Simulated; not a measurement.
# One crystal, many levels of theory: GaSb (F-43m), part 2 of 2

Which level of theory is worth its cost for the gap of GaSb (F-43m)?

Density functionals, hybrids and G0W0, plane waves, PAW. Known limits of the many-body steps: not at the basis limit; mesh may overstate the screening; no spin-orbit coupling.

So far. Step 4 (HSE06 on the 4×4×4 mesh): The gap stands +0.41 eV against r2SCAN. Step 5 (HSE06+SOC on the 4×4×4 mesh): The gap stands −0.24 eV against HSE06.

The database entry behind the starting cell differs from later determinations by our own check (about 0.4 % long), so it need not match the best structure at ambient conditions.

In doubt: masses and optical values from hybrid runs of this build are listed as unsure (step 7), which bears on the screening that GW takes from such a start.

**6. G0W0@r2SCAN, 8×8×8 mesh, 513 empty bands, screening to 250 eV, hard PAW files**

G0W0 replaces the xc potential by the self-energy, built once from these orbitals. Only a window of levels is corrected, while the sums run over the empty bands that the input names. This step takes hard PAW files.

This step: G0W0 on r2SCAN, plane waves, PAW.

Contents of input.yaml:

```yaml
crystal:
  lattice:
    - [0.0, 3.059, 3.059]
    - [3.059, 0.0, 3.059]
    - [3.059, 3.059, 0.0]
  atoms:
    - { symbol: Ga, position: [0.0, 0.0, 0.0] }
    - { symbol: Sb, position: [0.25, 0.25, 0.25] }
kpoints:
  mp_grid: { grid: [8, 8, 8] }
hamiltonian:
  xc: r2scan
  pseudopotentials: { kind: paw, source: dft }
scf:
  occupations: { method: fixed }
gw:
  n_empty_bands: 513
  ecut_chi: 250
  qp_bands: [v2, c2]
  qp_kpoints: band_edges
  screening: { model: contour_deformation }
```

Run with:

```bash
$ dft run input.yaml --threads 3 --pin off --max-ram 92160MiB --backend cuda --events-out ev --progress --plain --runs-dir out --devices 1 --max-vram 13GiB
```

Numbers of over 12 decimals in the logs are rounded to 6 here.

Output:

```text
GPUs: using 1 of 1 available (devices: 1).
[...]
GPU FFT provider: cuFFT
GPU libraries: cuBLAS 13.8.2, cuFFT 12.4.0, cuSOLVER 12.3.4
Crystal: 2 atoms, lattice volume = 57.249 Å³
Basis set: ecut = 1300 eV, 6081 PW (Γ), exchange–correlation on 288×288×288 points (64 copies of the dense FFT grid, shifted against one another)
Bands: 26, of which v1, the nominal top of the filled ones, is band 21 counted from 1 (20 counted from 0)
[...]
1    23     12.3570    -7.8447    -4.1126   -11.9097  0.7466    12.3094    12.3093  root
[...]
28    20      5.5241   -14.1682     1.9408   -11.8425  0.7082     5.1212     5.1392  root
    28    21      5.7532   -13.8582     1.7729   -11.7002  0.7124     5.3493     5.3680  root
    28    22     13.0281    -8.7315    -4.7176   -13.3764  0.7232    12.9557    12.9554  root
    28    23     13.6300    -6.5867    -4.2929   -10.6171  0.7413    13.3703    13.3676  root
[key lines of the parts left out:]
SCF converged after 7 iterations
Free energy (F): -17694.541758 eV
Fermi energy:    8.997462 eV
```

It took 5.8 min on 1 × NVIDIA H100 80GB HBM3 (shared by 6 runs) with 3 threads of AMD EPYC 7R13 (Zen 3), shared host; peak memory 5.7 GiB; 10 min of CPU time.

Numbers from this step:

- bands summed: 534
- RPA ε∞ on this mesh (eigenvalues): 32.08, 32.08, 32.08
- plane waves in the screening matrix: 531
- G0W0 gap on the mesh: 0.7863 eV
- k of the valence top: 0, 0, 0
- k of the conduction bottom: 0, 0, 0
- starting gap on the mesh: 0.4710 eV
- least direct G0W0 gap on the computed points: 0.7863 eV

The gap on the mesh goes from 0.47 eV to 0.79 eV, a correction of +0.32 eV. Between the two edge states, bare exchange in place of the xc potential would open the gap by 4.51 eV, and correlation takes back 4.20 eV.

**7. G0W0@HSE06, 8×8×8 mesh, 513 empty bands, screening to 250 eV, hard PAW files**

The same correction from a different start measures what one shot leaves open.

This step: G0W0 on HSE06, plane waves, PAW.

input.yaml, as its differences from that of step 6:

```diff
@@ -11,3 +11,3 @@
 hamiltonian:
-  xc: r2scan
+  xc: hse06
   pseudopotentials: { kind: paw, source: dft }
```

Output:

```text
GPUs: using 1 of 1 available (devices: 1).
[...]
GPU FFT provider: cuFFT
GPU libraries: cuBLAS 13.8.2, cuFFT 12.4.0, cuSOLVER 12.3.4
Crystal: 2 atoms, lattice volume = 57.249 Å³
Basis set: ecut = 1020 eV, 4279 PW (Γ)
Bands: 26, of which v1, the nominal top of the filled ones, is band 21 counted from 1 (20 counted from 0)
Symmetry: 24 space group operations
[...]
k-points: 29 of 512 (time reversal used)
[...]
1    22     10.5566   -10.4323    -3.6803   -13.8847  0.7858    10.3295    10.3286  root
     1    23     12.6510    -7.6149    -4.0387   -11.3998  0.7697    12.3988    12.3973  root
[...]
28    20      5.2129   -14.0683     1.7818   -12.0488  0.7325     4.9733     4.9752  root
    28    21      5.4694   -13.8200     1.6288   -11.9328  0.7387     5.2084     5.2110  root
    28    22     13.3680    -8.4967    -4.6070   -12.8171  0.7460    13.0836    13.0814  root
    28    23     13.8045    -6.3508    -4.2105   -10.1855  0.7625    13.4322    13.4288  root
[key lines of the parts left out:]
Free energy (F): -17677.664092 eV
Fermi energy:    8.852204 eV
```

The job ended after 14 min (1 × NVIDIA H100 80GB HBM3 (shared by 6 runs) with 3 threads; peak memory 16 GiB; 26 min of CPU time).

Numbers from this step:

| Property | Result |
| --- | --- |
| bands summed | 534 |
| RPA ε∞ on this mesh (eigenvalues) | 16.05, 16.05, 16.05 |
| plane waves in the screening matrix | 531 |
| G0W0 gap on the mesh | 0.9639 eV |
| k of the valence top | 0, 0, 0 |
| k of the conduction bottom | 0, 0, 0 |
| starting gap on the mesh | 0.8236 eV |
| least direct G0W0 gap on the computed points | 0.9639 eV |

Against the run with 8×8×8 mesh, 513 empty bands, screening to 250 eV, hard PAW files on r2SCAN, the gap moves by +0.18 eV, while the start moved by +0.35 eV.

**8. Gap and cost by level**

Times are wall times on 1 × NVIDIA H100 80GB HBM3 (shared by 6 runs) with 3 threads of AMD EPYC 7R13 (Zen 3), shared host, good to a factor of about two. G0W0 rows are gaps on the mesh, lowered by the amount that the mesh misses the start's edges, a rough step that assumes the same correction there, and left as they are where G0W0 moved an edge; those marked * are gaps on the mesh alone. Each GW time includes its own self-consistent start, and the row with a band path holds that path's cost.

| level | mesh | empty bands, cutoff | gap (eV) | least direct gap (eV) | time |
| --- | --- | --- | --- | --- | --- |
| r2SCAN | 6×6×6 | - | 0.47 | 0.47 | 8.2 s |
| r2SCAN+SOC | 6×6×6 | - | 0.26 | 0.26 | 8.1 s |
| HSE06 | 4×4×4 | - | 0.88 | 0.88 | 18 s |
| HSE06+SOC | 4×4×4 | - | 0.64 | 0.64 | 30 s |
| G0W0@r2SCAN | 8×8×8 | 513, 250 eV | 0.79 | - | 5.8 min |
| G0W0@HSE06* | 8×8×8 | 513, 250 eV | 0.96 | - | 14 min |

**9. Outcome**

| Quantity | Value |
| --- | --- |
| r2SCAN | 0.47 eV |
| r2SCAN+SOC | 0.26 eV |
| HSE06 | 0.88 eV |
| HSE06+SOC | 0.64 eV |
| G0W0@r2SCAN | 0.79 eV (534 bands) |
| G0W0@HSE06 | 0.96 eV (534 bands, on the mesh alone) |
| how G0W0 is read | gap on the mesh, lowered by the amount that the mesh misses the start's edges, a rough step that assumes the same correction there |
| known limits | not at the basis limit; mesh may overstate the screening; no spin-orbit coupling |

What this shows: The lowest rung within 0.25 eV of G0W0@r2SCAN is HSE06 (0.88 eV). Of the functionals, HSE06 lies nearest G0W0@r2SCAN (+0.10 eV), at 0.051 times its time. The G0W0 values span 0.18 eV over their starting points, which themselves span 0.35 eV. Spin-orbit coupling changes the r2SCAN gap by −0.21 eV; only rows marked SOC hold it. Bands and cutoff are finite, so the gap is not at the basis limit. The miss can reach some tenths of an eV and take either sign; the mesh is an error of its own. For the r2SCAN start: The RPA ε∞ on this mesh reaches over 25; with a narrow direct gap a coarse mesh can overstate it, and the correction is then too small.

[Paths, hosts, dates, memory and timing lines, banners, echoed tables and standing remarks are left out of the program output.]

[Logs are printed without paths, hosts, clocks, repeated set-up lines and the standing remarks that a program may print on its own settings, such as how far it seeks lower states.]

[Runs of the session that timed out or met a known fault of the program may be left out.]

[Cells called generated may have been cut or substituted from an entry of the Crystallography Open Database or the Materials Project.]

[Hosts, paths, dates, database ids (printed as entryN), source tags and the programs' standing remarks are cut or masked in the printed files.]
